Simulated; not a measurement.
# Optical response of a layer of MnH2O2 (model structure)

A sheet has no bulk dielectric constant, so the results for MnH2O2 (model structure) are given per area. The structure is a model built here, which may or may not match a known phase.

Main program and level: unnamed code; DFT, PBE+U, plane-wave PAW, default files, scalar-relativistic, independent-particle optical response without local fields.

### Step 1. The structure

The cell holds 5 atoms: 1 Mn, 2 O and 2 H. Its edges and angles: a = 3.396 Å, b = 3.396 Å, c = 32.291 Å, α = 90.0°, β = 90.0°, γ = 120.0°. All Zn replaced by Mn in a single layer of ZnH2O2. Vacuum lies along c. The height across the vacuum is the one that the program set for its solve, not the one typed.

### Step 2. Relaxation

Spectra hang on bond lengths, so the cell is first brought to its minimum.

This step: DFT, PBE+U, plane-wave PAW, default files, scalar-relativistic, relaxation.

File input.yaml:

```yaml
crystal:
  lattice:
    - [3.39616246, 0.0, 0.0]
    - [-1.69808123, 2.94116297, 0.0]
    - [0.0, 0.0, 20.0492705]
  atoms:
    - { symbol: Mn, position: [0.33333333, 0.66666667, 0.5], spin: 4.0 }
    - { symbol: O, position: [0.0, 0.0, 0.55483282] }
    - { symbol: O, position: [0.66666667, 0.33333333, 0.44516718] }
    - { symbol: H, position: [0.0, 0.0, 0.60587236] }
    - { symbol: H, position: [0.66666667, 0.33333333, 0.39412764] }
  periodic: [true, true, false]
magnetization:
  spin_polarized: true
kpoints:
  mp_grid: { grid: [9, 9, 1] }
scf:
  occupations: { method: fermi_dirac, width: 0.05 }
hamiltonian:
  xc: pbe
  pseudopotentials: { kind: paw }
  hubbard: [{ species: Mn, l: d, u_eff: 3.9 }]
output:
  forces: true
  stress: true
relax:
  f_tol: 0.02
  max_steps: 50
  cell: {}
```

Launch:

```console
> dft run input.yaml --threads 4 --pin off --max-ram 8192MiB --backend cpu --events-out ev --progress --plain --runs-dir out
```

Numbers of over 12 decimals in the logs are rounded to 6 here.

The program printed:

```text
Warning: crystal.periodic: the lattice vector that does not repeat stood 0.000° off the slab's normal, 20.049 Å along it as the deck builds it. The run solves the slab on a vector along the normal, 32.291 Å long, with every atom where it was (on the deck's vector they left 15.80 Å outside them, and the widest stretch free of ions among them is 1.10 Å). A fractional position that the run reports is one of the run's ce [...]
crystal.periodic: the lattice vector that does not repeat stood 0.000° off the slab's normal, 20.049 Å along it as the deck builds it. The run solves the slab on a vector along the normal, 32.291 Å long, with every atom where it was (on the deck's vector they left 15.80 Å outside them, and the widest stretch free of ions among them is 1.10 Å). A fractional position that the run reports is one of the run's cell, which [...]
Mn: projections on atomic orbitals take those of the free atom [Ne] 3s2 3p6 3d5 4s2, of charge +0.00 (hamiltonian.pseudopotentials.projection_atoms); the dataset's partial waves leave at most 9.0e-7 of an orbital's norm unspanned inside its sphere
O: projections on atomic orbitals take those of the free atom [He] 2s2 2p4, of charge +0.00 (hamiltonian.pseudopotentials.projection_atoms); the dataset's partial waves leave at most 1.9e-8 of an orbital's norm unspanned inside its sphere
H: projections on atomic orbitals take those of the free atom 1s1, of charge +0.00 (hamiltonian.pseudopotentials.projection_atoms); the dataset's partial waves leave at most 1.2e-11 of an orbital's norm unspanned inside its sphere
Engine: dft, x86_64-unknown-linux-gnu
Pseudopotentials: kind: paw
Pseudopotential: Mn, paw, valence charge 15, recommended cutoff 420 eV (normal), Mn.paw
Pseudopotential: O, paw, valence charge 6, recommended cutoff 420 eV (normal), O.paw
Pseudopotential: H, paw, valence charge 1, recommended cutoff 420 eV (normal), H.paw
Functional definition: PBE
  parameter kappa = 0.804
  parameter beta = 0.066725
  exchange = pbe_x(kappa = kappa, mu = beta*pi^2/3)
  correlation = pbe_c(beta = beta)
Crystal: 5 atoms, lattice volume = 322.541 Å³
Basis set: ecut = 420 eV, 6311 PW (Γ), exchange–correlation on 48×48×432 points (8 copies of the dense FFT grid, shifted against one another)
Bands: 22, of which v1, the nominal top of the filled ones, is band 15 counted from 1 (14 counted from 0)
Symmetry: 12 space group operations
Space group: P-3m1 (ITA 164), of the structure as read, at distance tolerance 6.9e-5 Å
Magnetic group: BNS 164.85 (UNI 1315), of the structure as read, at distance tolerance 6.9e-5 Å
k-points: 12 of 81
Non-local potential: Mn, projectors of the file, l = 0: 3, l = 1: 2, l = 2: 3, l = 3: 1
Non-local potential: O, projectors of the file, l = 0: 2, l = 1: 2, l = 2: 1
Non-local potential: H, projectors of the file, l = 0: 2, l = 1: 1
PAW form: soft (Blöchl's): semilocal exchange-correlation on the pseudo side does not see the compensation charge
PAW one-centre angular grid: Mn, 590 points (default); XC on 64 Gauss nodes
PAW one-centre angular grid: O, 110 points (default); XC on 64 Gauss nodes
PAW one-centre angular grid: H, 110 points (default); XC on 64 Gauss nodes
Initial density: superposition of atomic densities (neutral atoms: chi_scale 0, normalization atom)
Starting moments: Σ|m| = 4 μB on 1 of 5 sites
Initial wavefunctions: pseudopotential atomic-orbital guess
Functional: x = pbe(κ = 0.804, μ = 0.219515), c = pbe(β = 0.066725)
SCF iter   1: F=—  HF=-5068.240345 eV  |F-HF|=—  |Δ(HF+E_count)|=         —  Δρ=3.94e-2 (↑3.94e-2 ↓3.31e-2)  dr2=1.18e1  dr2_m=1.55e0  M=5.000 μB ∫|m|=5.000 μB  β_m=1.00  ethr=3.10e-3  ⟨swp⟩=10.4  Hψ=3471  notcnv=0
preconditioner: auto → Resta (q_TF=auto, 1.826 Å⁻¹)  ε∞=1.4  [insulator: Δε(μ)=3.479 eV  Ē_g=14.156 eV  σ=0.050 eV  W_gap=1.00  n_scr=18 (ndim 8)  ℏωp=9.5 eV  f_vac=0.788  D(μ)=0.00/eV (n_scr^D=0)  ε∞_Penn≈1.4  vacuum switching on, ρ_ref=1.5e-2 e/Å³]
spin=Collinear: Resta preconditioning applied to the charge; magnetization (m = ρ↑ − ρ↓) channel mixes plain (no charge-response kernel on spin).
SCF iter   2: F=—  HF=-5065.176923 eV  |F-HF|=—  |Δ(HF+E_count)|=    3.06e0  Δρ=1.04e-2 (↑1.04e-2 ↓1.01e-2)  dr2=1.10e0  dr2_m=1.44e-3  M=5.000 μB ∫|m|=5.000 μB  β_m=1.00  ethr=3.10e-3  ⟨swp⟩=3.6  Hψ=1225  notcnv=0  defer=54
SCF iter   3: F=—  HF=-5065.140923 eV  |F-HF|=—  |Δ(HF+E_count)|=   3.60e-2  Δρ=7.14e-3 (↑7.14e-3 ↓6.99e-3)  dr2=2.90e-1  dr2_m=2.73e-4  M=5.000 μB ∫|m|=5.001 μB  β_m=1.00  ethr=3.10e-3  ⟨swp⟩=3.8  Hψ=996  notcnv=0  defer=52
SCF iter   4: F=—  HF=-5065.157565 eV  |F-HF|=—  |Δ(HF+E_count)|=   1.66e-2  Δρ=1.30e-3 (↑1.30e-3 ↓1.24e-3)  dr2=1.38e-2  dr2_m=1.50e-4  M=5.000 μB ∫|m|=5.001 μB  β_m=1.00  ethr=9.99e-4  ⟨swp⟩=5.4  Hψ=1314  notcnv=0  defer=38
SCF iter   5: F=—  HF=-5065.197292 eV  |F-HF|=—  |Δ(HF+E_count)|=   3.97e-2  Δρ=4.64e-4 (↑4.49e-4 ↓4.64e-4)  dr2=1.08e-3  dr2_m=2.46e-4  M=5.000 μB ∫|m|=5.001 μB  β_m=1.00  ethr=4.75e-5  ⟨swp⟩=3.5  Hψ=1225  notcnv=0  defer=32
SCF iter   6: F=—  HF=-5065.216081 eV  |F-HF|=—  |Δ(HF+E_count)|=   1.88e-2  Δρ=2.84e-4 (↑2.84e-4 ↓2.07e-4)  dr2=2.30e-4  dr2_m=6.13e-5  M=5.000 μB ∫|m|=5.001 μB  β_m=1.00  ethr=3.73e-6  ⟨swp⟩=2.2  Hψ=957  notcnv=0  defer=32
SCF iter   7: F=—  HF=-5065.226516 eV  |F-HF|=—  |Δ(HF+E_count)|=   1.04e-2  Δρ=1.30e-4 (↑1.08e-4 ↓1.30e-4)  dr2=1.54e-4  dr2_m=1.73e-6  M=5.000 μB ∫|m|=5.001 μB  β_m=0.30  ethr=7.92e-7  ⟨swp⟩=2.5  Hψ=967  notcnv=0  defer=32
Mixer restart at iter 7: flushing history
spin-set hold released at iteration 7 (site moments contracting): the magnetisation degrees of freedom join the quasi-Newton model from the next iteration; the mixer history was flushed
SCF iter   8: F=—  HF=-5065.232030 eV  |F-HF|=—  |Δ(HF+E_count)|=   5.51e-3  Δρ=1.09e-4 (↑9.99e-5 ↓1.09e-4)  dr2=1.28e-5  dr2_m=2.52e-5  M=5.000 μB ∫|m|=5.001 μB  β_m=0.65  ethr=5.32e-7  ⟨swp⟩=2.1  Hψ=851  notcnv=0  defer=32
SCF iter   9: F=—  HF=-5065.237753 eV  |F-HF|=—  |Δ(HF+E_count)|=   5.72e-3  Δρ=1.87e-4 (↑1.87e-4 ↓1.62e-4)  dr2=3.17e-4  dr2_m=1.01e-6  M=5.000 μB ∫|m|=5.001 μB  β_m=0.54  ethr=4.42e-8  ⟨swp⟩=3.0  Hψ=1288  notcnv=0  defer=32
SCF iter  10: F=—  HF=-5065.237649 eV  |F-HF|=—  |Δ(HF+E_count)|=   1.04e-4  Δρ=5.02e-5 (↑4.25e-5 ↓5.02e-5)  dr2=4.47e-6  dr2_m=5.35e-6  M=5.000 μB ∫|m|=5.001 μB  β_m=0.62  ethr=4.42e-8  ⟨swp⟩=3.0  Hψ=1098  notcnv=0  defer=32
[...]
-0.000000      -0.000000       0.000000
  P = ½ c Tr σ = 0.0111 N/m
Occupation matrices written to <dir>
--- The result so far, ahead of a search for a lower minimum behind the relaxation; the run's own can be another ---
--- Relaxed structure (5 steps of the walk, 5 accepted, 1 SCFs on fresh bases) ---
  F+E_penalty+E_count = -5065.38854466 eV   max|allowed force component| = 1.382e-3 eV/Å   (the final SCF, on the basis selected at the relaxed cell)
  cell:  # Å, volume = 321.5159 Å³
    - [3.390763, 0, 0]
    - [-1.695382, 2.936487, 0]
    - [0, 0, 32.290654]
  atoms:
    - { symbol: Mn, position: [0.333333, 0.666667, 0.310450] }
    - { symbol: O, position: [-3.4329076490615446e-17, -3.885780582052145e-17, 0.343527] }
    - { symbol: O, position: [0.666667, 0.333333, 0.277373] }
    - { symbol: H, position: [-3.617866088184223e-17, -3.885780582052145e-17, 0.373466] }
    - { symbol: H, position: [0.666667, 0.333333, 0.247435] }
--- Search for a lower minimum behind the relaxation: the rows below count on from the relaxation's ---
SCF iter   1: F=—  HF=-5068.303547 eV  |F-HF|=—  |Δ(HF+E_count)|=         —  Δρ=3.86e-2 (↑3.86e-2 ↓3.34e-2)  dr2=1.22e1  dr2_m=1.31e0  M=5.000 μB ∫|m|=5.000 μB  β_m=1.00  ethr=3.10e-3  ⟨swp⟩=10.8  Hψ=3532  notcnv=0
preconditioner: auto → Resta (q_TF=auto, 1.827 Å⁻¹)  ε∞=1.4  [insulator: Δε(μ)=3.625 eV  Ē_g=14.558 eV  σ=0.050 eV  W_gap=1.00  n_scr=18 (ndim 8)  ℏωp=9.5 eV  f_vac=0.793  D(μ)=0.00/eV (n_scr^D=0)  ε∞_Penn≈1.4  vacuum switching on, ρ_ref=1.5e-2 e/Å³]
spin=Collinear: Resta preconditioning applied to the charge; magnetization (m = ρ↑ − ρ↓) channel mixes plain (no charge-response kernel on spin).
SCF iter   2: F=—  HF=-5064.994378 eV  |F-HF|=—  |Δ(HF+E_count)|=    3.31e0  Δρ=1.04e-2 (↑1.04e-2 ↓1.04e-2)  dr2=1.24e0  dr2_m=1.69e-3  M=5.000 μB ∫|m|=5.000 μB  β_m=1.00  ethr=3.10e-3  ⟨swp⟩=3.6  Hψ=1351  notcnv=0  defer=60
SCF iter   3: F=—  HF=-5065.131937 eV  |F-HF|=—  |Δ(HF+E_count)|=   1.38e-1  Δρ=7.07e-3 (↑7.07e-3 ↓7.06e-3)  dr2=2.87e-1  dr2_m=1.46e-4  M=5.000 μB ∫|m|=5.000 μB  β_m=1.00  ethr=3.10e-3  ⟨swp⟩=4.2  Hψ=1083  notcnv=0  defer=58
SCF iter   4: F=—  HF=-5065.233383 eV  |F-HF|=—  |Δ(HF+E_count)|=   1.01e-1  Δρ=1.30e-3 (↑1.30e-3 ↓1.22e-3)  dr2=1.59e-2  dr2_m=2.09e-4  M=5.000 μB ∫|m|=5.000 μB  β_m=1.00  ethr=9.89e-4  ⟨swp⟩=5.2  Hψ=1243  notcnv=0  defer=43
SCF iter   5: F=—  HF=-5065.313271 eV  |F-HF|=—  |Δ(HF+E_count)|=   7.99e-2  Δρ=6.19e-4 (↑6.19e-4 ↓5.47e-4)  dr2=3.26e-3  dr2_m=2.17e-4  M=5.000 μB ∫|m|=5.000 μB  β_m=1.00  ethr=5.49e-5  ⟨swp⟩=4.5  Hψ=1347  notcnv=0  defer=33
SCF iter   6: F=—  HF=-5065.349104 eV  |F-HF|=—  |Δ(HF+E_count)|=   3.58e-2  Δρ=2.76e-4 (↑2.76e-4 ↓1.97e-4)  dr2=2.73e-4  dr2_m=3.27e-5  M=5.000 μB ∫|m|=5.000 μB  β_m=1.00  ethr=1.13e-5  ⟨swp⟩=2.3  Hψ=961  notcnv=0  defer=32
SCF iter   7: F=—  HF=-5065.368605 eV  |F-HF|=—  |Δ(HF+E_count)|=   1.95e-2  Δρ=1.55e-4 (↑1.55e-4 ↓1.21e-4)  dr2=2.07e-4  dr2_m=1.70e-6  M=5.000 μB ∫|m|=5.000 μB  β_m=1.00  ethr=9.42e-7  ⟨swp⟩=2.4  Hψ=963  notcnv=0  defer=32
SCF iter   8: F=—  HF=-5065.378714 eV  |F-HF|=—  |Δ(HF+E_count)|=   1.01e-2  Δρ=8.32e-5 (↑8.32e-5 ↓5.84e-5)  dr2=5.65e-6  dr2_m=1.34e-5  M=5.000 μB ∫|m|=5.000 μB  β_m=0.30  ethr=7.13e-7  ⟨swp⟩=2.2  Hψ=875  notcnv=0  defer=32
Mixer restart at iter 8: flushing history
spin-set hold released at iteration 8 (site moments contracting): the magnetisation degrees of freedom join the quasi-Newton model from the next iteration; the mixer history was flushed
SCF iter   9: F=—  HF=-5065.383688 eV  |F-HF|=—  |Δ(HF+E_count)|=   4.97e-3  Δρ=8.66e-5 (↑8.66e-5 ↓5.49e-5)  dr2=3.81e-6  dr2_m=1.41e-5  M=5.000 μB ∫|m|=5.000 μB  β_m=0.65  ethr=1.95e-8  ⟨swp⟩=2.9  Hψ=985  notcnv=0  defer=32
SCF iter  10: F=—  HF=-5065.388545 eV  |F-HF|=—  |Δ(HF+E_count)|=   4.86e-3  Δρ=3.57e-5 (↑2.33e-5 ↓3.57e-5)  dr2=4.51e-6  dr2_m=1.41e-6  M=5.000 μB ∫|m|=5.000 μB  β_m=0.69  ethr=1.31e-8  ⟨swp⟩=3.0  Hψ=1224  notcnv=0  defer=32
SCF iter  11: F=—  HF=-5065.388546 eV  |F-HF|=—  |Δ(HF+E_count)|=   1.03e-6  Δρ=3.00e-5 (↑3.00e-5 ↓2.26e-5)  dr2=5.29e-6  dr2_m=4.97e-7  M=5.000 μB ∫|m|=5.000 μB  β_m=0.58  ethr=1.31e-8  ⟨swp⟩=3.3  Hψ=967  notcnv=0  defer=32
SCF iter  12: F=—  HF=-5065.388545 eV  |F-HF|=—  |Δ(HF+E_count)|=   1.42e-6  Δρ=7.22e-6 (↑6.45e-6 ↓7.22e-6)  dr2=8.59e-8  dr2_m=1.15e-7  M=5.000 μB ∫|m|=5.000 μB  β_m=0.72  ethr=3.45e-10  ⟨swp⟩=2.4  Hψ=1731  notcnv=0
SCF iter  13: F=-5065.388545 eV  HF=-5065.388545 eV  |F-HF|=6.82e-9  |Δ(HF+E_count)|=   4.55e-8  Δρ=9.51e-7 (↑7.89e-7 ↓9.51e-7)  dr2=6.91e-9  dr2_m=1.61e-10  M=5.000 μB ∫|m|=5.000 μB  ethr=2.96e-10  ⟨swp⟩=2.6  Hψ=1014  notcnv=0
SCF 1 converged in 13 iterations: F = -5065.388545 eV  dr2 = 6.91e-9
a single-point calculation of the run's input, under the relaxation's own `scf.mixing.negative_modes` where the relaxation goes by `scf.lower_state_search: light` itself or types `scf.max_iter`, was made at the relaxed geometry, from the atoms, in 13 SCF iterations in all. It converged +0.0 meV from the relaxation's final energy, with moments (4.31, 0.02, 0.02, 0.00, 0.00 Bohr magnetons, atom by atom), which does not count as lower, and the relaxation's result stands. No further magnetic order was relaxed to its end, and one can end lower (see `relax.adjacent_minimum`).
SCF converged after 5 iterations
Magnetization: 5.0000 μB (17.0000 up, 12.0000 down)
Absolute magnetization: 5.0003 μB (∫|ρ↑−ρ↓|, with the PAW one-centre terms)
Spin contamination: 0.0055 ħ² per cell (⟨S²⟩ above its minimum at these occupations)
Per-site moments (μB) at R_I (Å): [(4.313817, 0.919905), (0.024072, 0.398775), (0.024072, 0.398775), (0.00306863, 0.398775), (0.00306863, 0.398775)]
Free energy (F): -5065.388545 eV
Harris-Foulkes:  -5065.388545 eV  (|F-HF|=1.31e-10)
Internal energy: -5065.388545 eV  (E = F + TS)
E sigma→0 (E₀):  -5065.388545 eV
Entropy (-TS):   -0.000000 eV (-0.000 meV/atom)
Fermi energy:    -2.344157 eV
--- Per-component energies (eV) ---
  E_band       = -667.456054
  E_kinetic    = 674.862168
  E_local      = -56497.136819  (includes V_loc(G=0)·N_el)
  E_nonlocal   = 355.449107
  E_hartree    = 27771.983470
  E_xc         = -274.425551
  E_vxc        = -350.409996  (∫ρ·V_xc dr)
  E_hubbard    = 0.418961  (on-site DFT+U / exact-exchange correction)
  E_vhub       = -9.291852  (the Hubbard potential's part of the band-sum identity)
  E_paw        = -1626.500234  (= ΣΔE_a)
  E_vpaw       = -384.898287  (= ΣTr[D̂ρ^β])
  E_aug_tail   = 0.002416  (compensation charges beyond the density's cutoff)
  E_ewald      = 24529.957937
  E_smearing   = -0.000000  (= −TS)
  E_closure    = -0.000000  (closes the sum)
  Σ components = -5065.388545   (vs F -5065.388545, Δ=0.00e0)
--- Forces (eV/Å), atoms counted from 1 ---
  atom   1  Mn    -0.00000000     0.00000000     0.00000000
  atom   2  O      0.00000000     0.00000000    -0.00138231
  atom   3  O     -0.00000000    -0.00000000     0.00138231
  atom   4  H      0.00000000    -0.00000000     0.00131916
  atom   5  H     -0.00000000     0.00000000    -0.00131916
  max |Σ_I F_I| component: 2.89e-19 eV/Å
--- 2D stress c σ (N/m, compression-positive) ---
        0.011124       0.000000      -0.000000
        0.000000       0.011124      -0.000000
       -0.000000      -0.000000       0.000000
  P = ½ c Tr σ = 0.0111 N/m
--- Relaxed structure (5 steps of the walk, 5 accepted, 1 SCFs on fresh bases) ---
  F+E_penalty+E_count = -5065.38854466 eV   max|allowed force component| = 1.382e-3 eV/Å   (the final SCF, on the basis selected at the relaxed cell)
  cell:  # Å, volume = 321.5159 Å³
    - [3.390763, 0, 0]
    - [-1.695382, 2.936487, 0]
    - [0, 0, 32.290654]
  atoms:
    - { symbol: Mn, position: [0.333333, 0.666667, 0.310450] }
    - { symbol: O, position: [-3.4329076490615446e-17, -3.885780582052145e-17, 0.343527] }
    - { symbol: O, position: [0.666667, 0.333333, 0.277373] }
    - { symbol: H, position: [-3.617866088184223e-17, -3.885780582052145e-17, 0.373466] }
    - { symbol: H, position: [0.666667, 0.333333, 0.247435] }
```

Wall time 44 s (4 threads of Intel Xeon Platinum 8259CL at 2.50GHz (Skylake/Cascade Lake), shared host); peak memory 0.79 GiB; 2.3 min of CPU time.

With the open boundary the program solves in a cell lengthened to 32.3 Å along the normal; volumes below are of that cell.

The steps of the relaxation:

```
step  energy less that of the first step (eV)  largest force component (eV/Å)  volume (Å³)
   1                                   0.0000                          2.3219       322.54
   2                                  -0.1351                          0.8235       324.97
   3                                  -0.1503                          0.1863       322.36
   4                                  -0.1511                          0.0067       322.13
   5                                  -0.1516                          0.0012       321.52
  6*                                  -0.1509                          0.0014       321.52
  6*                                  -0.1509                          0.0014       321.52
```

Relaxation steps marked * repeat the geometry before them on a plane-wave basis chosen anew for their cell, so energy and pressure can jump there.

The run keeps the 12 symmetry operations that it works with, so distortions that break them were not tested.

```
cell as run  before  after  change
      a (Å)   3.396  3.391  -0.2 %
      b (Å)   3.396  3.391  -0.2 %
```

The atoms that moved most (Å, along periodic axes as changes of fractional coordinates times the final cell, across vacuum about the mean position):

```
atom     dx     dy      dz  length
  H4  0.000  0.000  -0.088   0.088
  H5  0.000  0.000   0.088   0.088
  O3  0.000  0.000   0.031   0.031
  O2  0.000  0.000  -0.031   0.031
```

The relaxed structure:

```cif
data_structure
_symmetry_space_group_name_H-M 'P 1'
_symmetry_Int_Tables_number 1
_cell_length_a 3.3908
_cell_length_b 3.3908
_cell_length_c 32.2907
_cell_angle_alpha 90.000
_cell_angle_beta 90.000
_cell_angle_gamma 120.000
_cell_volume 321.52
loop_
_atom_site_label
_atom_site_type_symbol
_atom_site_fract_x
_atom_site_fract_y
_atom_site_fract_z
_atom_site_occupancy
Mn1 Mn 0.33333 0.66667 0.31045 1
O2 O 0.00000 0.00000 0.34353 1
O3 O 0.66667 0.33333 0.27737 1
H4 H 0.00000 0.00000 0.37347 1
H5 H 0.66667 0.33333 0.24743 1
```

The relaxation ends with a largest force component of 0.0014 eV/Å.

(Part 1 of 2 ends here.)

[Logs are printed without paths, hosts, clocks, repeated set-up lines and the standing remarks that a program may print on its own settings, such as how far it seeks lower states.]

[Hosts, paths, dates, database ids (printed as entryN), source tags and the programs' standing remarks are cut or masked in the printed files.]
